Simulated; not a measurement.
**C (Fd-3m):H_i (10-fold void), thermodynamic levels from a 128-atom cell**

Wanted: the transition levels of a hydrogen interstitial in C (Fd-3m), from a cell of 128 host atoms with 1 H put in.

Method: place-levels on PBEsol runs: charge-transition levels and formation energies with image-charge correction and potential alignment at the atomic sites.

**What experiment says.**

For C, diamond (bulk crystal), “Enhanced Electron Emission Performance and Air‐Surface Stability in ScO‐Terminated Diamond for Thermionic Energy Converters” (2024, pmc:11600692) quotes earlier work: band gap (experimental band gap used as input) 5.47 eV [Literature experimental gap used as input, no source or temperature given; indirect gap …].

Most raw output is cut from this account.

**1. Set-up**

The cell holds 129 atoms: 128 C and 1 H. Its edges and angles: a = 10.052 Å, b = 10.052 Å, c = 10.052 Å, α = 60.0°, β = 60.0°, γ = 60.0°. It derives from C (space group Fd-3m). Nearest the centre at fractional (0.188, 0.688, 0.688): H129 at 0.00 Å, C63 at 1.54 Å, C31 at 1.54 Å, C61 at 1.54 Å, C55 at 1.54 Å, C32 at 1.78 Å, C62 at 1.78 Å, C56 at 1.78 Å.

Screening for the image-charge correction: ε∞ = 5.87, ε0 = 5.87, from a response run on this crystal (DFPT, PBEsol) at that run's own cell.

The cell's shortest repeat is 10.1 Å.

**2. What was run first**

A transition level is the Fermi level at which two charge states cost the same, so each charge needs its own total energy, at its own relaxed structure.

Random displacements of about 0.05 Å break the site symmetry at the start, so that the relaxation can reach a distorted minimum if there is one. Forces are taken at one point at (¼, ¼, ¼). The cell holds 1 electron more than the neutral one, with a uniform background that keeps it neutral on the whole.

The sampling was tested on the host first: at the k-points planned (1x1x1 shifted 0.25 0.25 0.25) its energy lies 0.034 eV an atom from the dense-mesh value, so the final energies take a denser sampling.

One state's input; the others differ in charge, spin, start and seed, and in occupations where the table says so.

The input, qm1.relax/input.yaml:

```yaml
crystal:
  lattice:
    - [0.0, 7.107606, 7.107606]
    - [7.107606, 0.0, 7.107606]
    - [7.107606, 7.107606, 0.0]
  atoms:
    - { symbol: C, position: [0.0, 0.0, 0.0] }
    - { symbol: C, position: [0.0625, 0.0625, 0.0625] }
[... 2 atom lines left out ...]
    - { symbol: C, position: [0.0, 0.0, 0.5] }
[... 1 atom line left out ...]
    - { symbol: C, position: [0.0, 0.0, 0.75] }
[... 9 atom lines left out ...]
    - { symbol: C, position: [0.0, 0.5, 0.0] }
[... 5 atom lines left out ...]
    - { symbol: C, position: [0.0, 0.5, 0.75] }
    - { symbol: C, position: [0.0625, 0.5625, 0.8125] }
    - { symbol: C, position: [0.0, 0.75, 0.0] }
[... 3 atom lines left out ...]
    - { symbol: C, position: [0.0, 0.75, 0.5] }
    - { symbol: C, position: [0.0625, 0.8125, 0.5625] }
    - { symbol: C, position: [0.0, 0.75, 0.75] }
    - { symbol: C, position: [0.0625, 0.8125, 0.8125] }
[... 4 atom lines left out ...]
    - { symbol: C, position: [0.25, 0.0, 0.5] }
[... 11 atom lines left out ...]
    - { symbol: C, position: [0.25, 0.5, 0.0] }
[... 4 atom lines left out ...]
    - { symbol: C, position: [0.3125, 0.5625, 0.5625] }
    - { symbol: C, position: [0.25, 0.5, 0.75] }
    - { symbol: C, position: [0.3125, 0.5625, 0.8125] }
[... 4 atom lines left out ...]
    - { symbol: C, position: [0.25, 0.75, 0.5] }
    - { symbol: C, position: [0.3125, 0.8125, 0.5625] }
    - { symbol: C, position: [0.25, 0.75, 0.75] }
[... 23 atom lines left out ...]
    - { symbol: C, position: [0.5, 0.5, 0.75] }
[... 41 atom lines left out ...]
    - { symbol: H, position: [0.1875, 0.6875, 0.6875] }
  host:
    repeats: [4, 4, 4]
    atoms:
      - { symbol: C, position: [0.0, 0.0, 0.0] }
      - { symbol: C, position: [0.25, 0.25, 0.25] }
total_charge: -1
basis:
  ecutwfc: 420
  xc_grid: 2
hamiltonian:
  xc: pbesol
kpoints:
  mp_grid: { grid: [1, 1, 1], shift: [0.25, 0.25, 0.25] }
scf:
  occupations: { method: fixed }
  max_iter: 80
output:
  forces: true
  charged_corrections:
    epsilon: 5.87
    static_epsilon: 5.87
    defect_position: [0.1875, 0.6875, 0.6875]
relax:
  f_tol: 0.02
  max_steps: 80
  random_displacement: { amplitude: 0.05, seed: 17 }
checkpoint:
  write: "../qm1.relax.run"
  compress: false
  write_wavefunctions: true
  write_every: 100000
```

On the command line:

```
$ dft run input.yaml --threads 8 --pin off --max-ram 22609MiB --backend cpu --events-out ev --progress --plain --runs-dir out
```

The relaxed structure is kept and the sampling changed to a 2×2×2 shifted mesh.

The run of this state that the levels use, under PBEsol:

The input, qm1.point/input.yaml:

```yaml
crystal:
  checkpoint: "../qm1.relax.run"
  host: checkpoint
total_charge: -1
basis:
  ecutwfc: 420
  xc_grid: 2
hamiltonian:
  xc: pbesol
kpoints:
  mp_grid: { grid: [2, 2, 2], shift: [0.5, 0.5, 0.5] }
scf:
  occupations: { method: fermi_dirac, width: 0.01 }
  max_iter: 80
output:
  forces: true
  eigenvalues: true
  charged_corrections:
    epsilon: 5.87
    static_epsilon: 5.87
    defect_position: [0.1875, 0.6875, 0.6875]
  eigenstates: { localisation: true }
  populations: true
  band_densities: [{ bands: [v1, v1] }, { bands: [c1, c1] }]
  write_density: true
  write_potential: true
  volumetric_format: npy
  elf: true
checkpoint:
  read: "../qm1.relax.run"
  write: "../qm1.point.run"
  compress: false
  write_wavefunctions: false
  write_every: 100000
```

Relaxations under PBEsol at one point at (¼, ¼, ¼); times on 8 threads of Arm Neoverse V2, shared host:

```tsv
charge	moment (μB)	occupations	outcome	steps	largest displacement against the far atoms (Å)	time
−1	0	fixed	converged	9	0.04	2.2 min
0	1	fixed	converged	7	0.03	2.7 min
+1	0	fixed	converged	16	1.01	3.2 min
```

Single points under PBEsol at a 2×2×2 shifted mesh; times on 8 threads of Arm Neoverse V2, shared host:

```tsv
charge	moment (μB)	occupations	outcome	time
−1	0	fermi-dirac	converged	76 s
0	1	fermi-dirac	converged	2.8 min
+1	0	fermi-dirac	converged	70 s
```

Distances (Å) from H129 to the nearest atoms after relaxation with PBEsol:

```tsv
charge	moment (μB)	1.	2.	3.	4.	5.	6.
−1	0	C 1.49	C 1.50	C 1.50	C 1.55	C 1.79	C 1.79
0	1	C 1.54	C 1.54	C 1.54	C 1.55	C 1.80	C 1.80
+1	0	C 1.17	C 1.19	C 1.60	C 1.69	C 1.98	C 1.99
```

**3. Levels against the band edges, PBEsol**

A charged cell interacts with its images and the background, and its potential has another zero than the host's. place-levels removes the first by a point-charge model, screened by the static dielectric constant since the ions have relaxed around the charge, and the second by comparing potentials at atoms far from the defect.

The host is a run of the defect-free crystal in the same cutoffs, grids and k-points, so that basis and sampling errors cancel in part in the differences. The host is run in a cell of 2 atoms on a matching mesh. Its band edges are searched through the zone by a band path, so the gap is smaller than, or equal to, that on the mesh. Chemical potentials are energies per atom of H (H2 molecule), run with the same functional and cutoff.

The input, levels.point.yaml:

```yaml
host:
  run: host.point.run
states: [qm1.point.run, q0_M1.point.run, qp1.point.run]
geometry_from:
  qm1.point.run: qm1.relax.run
  q0_M1.point.run: q0_M1.relax.run
  qp1.point.run: qp1.relax.run
  host.point.run: host.relax.run
chemical_potentials:
  H:
    energy: -15.609288
    dataset: "<sha256 of the dataset>"
epsilon: 5.87
static_epsilon: 5.87
vertical:
  - { from: qm1.point.run, to: qm1.point_neutral.run }
  - { from: qp1.point.run, to: qp1.point_neutral.run }
```

On the command line:

```
$ dft place-levels levels.point.yaml -- --threads 8 --pin off --max-ram 22609MiB
```

Wall time 0.52 s (8 threads of Arm Neoverse V2, shared host).

Under PBEsol the gap is 4.02 eV, (+1/0) 2.08, (0/−1) 3.55 eV.

Levels between the charges placed, in eV above the valence top:

```tsv
	gap (eV)	(+1/0)	(0/−1)
PBEsol	4.02	2.08	3.55
```

Corrections by state:

```tsv
charge	moment (μB)	image terms and alignment (eV)	band filling (eV)	ε used	over the lowest of its charge, as the program ranks them, band filling apart (eV)
+1	0.0	0.416	-	5.87	0.000
0	1.0	0.000	-	-	0.000
−1	0.0	0.313	-	5.87	0.000
```

The charged structures listed were also run neutral, and place-levels reads from each pair, by the potential or the spins, how wide the charge is by which they differ; that can be the carrier of either run.

```tsv
charge	rms radius (Å)	spread where it is widest against the cell (Å)	wide from (Å)	reading
+1	2.2	1.73	1.42	wide
−1	2.4	1.40	1.42	narrow
```

The neutral runs of these pairs need not share the spin of the lowest neutral state, and very wide values only mean spread over the cell.

From the program's caveats on the states, each cut to its opening words:

- charge +1: it parts from the run at its places by a charge that spreads by about 1.7 Å along one vector (1.4 Å or more is wide), by its potential at epsilon 5.87, taken [...]

Chemical potentials of the elements' reference phases, run alike. Formation energies (elemental references), with the Fermi level at the valence top and at the conduction bottom (gap 4.02 eV):

```tsv
charge	at valence top (eV)	at conduction bottom (eV)	correction included (eV)
+1	3.87	7.89	0.42
0	5.95	5.95	0.00
−1	9.50	5.48	0.31
```

(Fermi level (eV), lowest formation energy (eV)): (0.00, 3.87), (0.36, 4.24), (0.73, 4.60), (1.09, 4.97), (1.46, 5.33), (1.82, 5.70), (2.19, 5.95), (2.56, 5.95), (2.92, 5.95), (3.29, 5.95), (3.65, 5.85), (4.02, 5.48)

**4. Effect of the sampling**

The relaxations' own energies give the levels at their sampling, for comparison.

The input, levels.relax_mesh.yaml:

```yaml
host:
  run: host.relax.run
states: [qm1.relax.run, q0_M1.relax.run, qp1.relax.run]
chemical_potentials:
  H:
    energy: -15.609288
    dataset: "<sha256 of the dataset>"
```

On the command line:

```
$ dft place-levels levels.relax_mesh.yaml -- --threads 8 --pin off --max-ram 22609MiB
```

Run time: 0.16 s. Hardware: 8 threads.

Levels between neighbouring charges, in eV above the valence top:

```tsv
	gap (eV)	(+1/0)	(0/−1)
one point at (¼, ¼, ¼)	4.01	1.92	3.30
a 2×2×2 shifted mesh	4.02	2.08	3.55
```

Going from one point at (¼, ¼, ¼) to a 2×2×2 shifted mesh moves the levels that carry no band-filling term by up to 0.25 eV and formation energies against the elements by up to 0.36 eV.

**5. place-levels, r2SCAN**

r2SCAN on the same structure is run to see how far the result rests on the functional, though not on the errors that semilocal functionals share.

qm1.r2scan/input.yaml, as its differences from qm1.point/input.yaml of step 2:

```diff
@@ -5,6 +5,6 @@
 basis:
-  ecutwfc: 420
+  ecutwfc: 500
   xc_grid: 2
 hamiltonian:
-  xc: pbesol
+  xc: r2scan
 kpoints:
@@ -27,6 +27,4 @@
   volumetric_format: npy
-  elf: true
 checkpoint:
-  read: "../qm1.relax.run"
-  write: "../qm1.point.run"
+  write: "../qm1.r2scan.run"
   compress: false
```

Run time: 1.7 min. Hardware: 8 threads; peak memory 6.5 GiB.

The input, levels.r2scan.yaml:

```yaml
host:
  run: host.r2scan.run
  levels_from: { run: edges.r2scan.run }
states: [qm1.r2scan.run, q0_M1.r2scan.run, qp1.r2scan.run]
geometry_from:
  qm1.r2scan.run: qm1.relax.run
  q0_M1.r2scan.run: q0_M1.relax.run
  qp1.r2scan.run: qp1.relax.run
  host.r2scan.run: host.relax.run
chemical_potentials:
  H:
    energy: -15.945667
    dataset: "<sha256 of the dataset>"
```

On the command line:

```
$ dft place-levels levels.r2scan.yaml -- --threads 8 --pin off --max-ram 22609MiB
```

Elapsed: 0.41 s, on 8 threads.

Under r2SCAN the gap is 4.36 eV, (+1/0) 2.30, (0/−1) 3.88 eV.

**6. Cost and result**

Levels between neighbouring charges, in eV above each run's own valence top:

```tsv
	gap (eV)	(+1/0)	(0/−1)	CPU time a state at this stage (restarts are quicker than cold starts)
PBEsol, 2×2×2 shifted mesh	4.02	2.08	3.55	12 min
r2SCAN on PBEsol structures, 2×2×2 shifted mesh	4.36	2.30	3.88	19 min
```

**7. Outcome**

```
gap of the host                                                             : 4.02 eV (PBEsol)
level (plus 1/0)                                                            : 2.08 eV above the valence top
level (0/minus 1)                                                           : 3.55 eV above the valence top
lowest of the charges placed, just above the valence top (0.02 eV)          : +1
lowest of the charges placed, just below the conduction bottom (0.02 eV)    : −1
lowest formation energy at mid-gap of the charges run, elemental references : 5.88 eV
```

In words: Of the charges placed (−1, 0 and +1), the lowest changes at 2.08 eV (+1/0) and 3.55 eV (0/−1) above the valence top, in a gap of 4.02 eV. Charges above +1 and below −1 were not placed, so these runs say nothing of levels that involve them. States placed: +1 at 0 μB; 0 at 1 μB; −1 at 0 μB. Other spin states or structures, where not listed, weren't placed. At charge +1 the atom put in ends up to 1.0 Å from its starting place, so the name tells the start alone and the levels can join different sites. H is taken at its element; compounds, which aren't counted here, bound the chemical potentials and would shift these formation energies. Going from one point at (¼, ¼, ¼) to a 2×2×2 shifted mesh moves the levels that carry no band-filling term by up to 0.25 eV and formation energies against the elements by up to 0.36 eV. Keep in mind: PBEsol makes the gap too small and tends to spread out bound carriers; force components of up to 0.25 eV/Å remain in a run at the final settings.

Comparison with the measured values:

```
                             quantity  measured           PBEsol           r2SCAN
band gap (least gap of the host) (eV)      5.47  4.02 (-1.45 eV)  4.36 (-1.11 eV)
```

Measured values from pmc:11600692 (2024).

How well it matches: For the band gap, of the levels listed nearest comes r2SCAN (-1.11 eV, a clear miss) and farthest PBEsol (-1.45 eV, a clear miss). Local and semilocal functionals usually give gaps below the measured ones. Zero-point and thermal motion shift the measured gap.

[Logs are printed without paths, hosts, clocks, repeated set-up lines and the standing remarks that a program may print on its own settings, such as how far it seeks lower states.]

[Hosts, paths, dates, database ids (printed as entryN), source tags and the programs' standing remarks are cut or masked in the printed files.]

[Where a table of states has a column of steps, it counts the stored structures, which are thinned; the runs took as many ionic steps or more.]

[A defect's name tells the site on which it was built; relaxed atoms can leave that site.]

[For some hosts the program warned that the k-mesh of the response run may be too coarse for force constants and the static dielectric constant; such warnings are not shown here.]
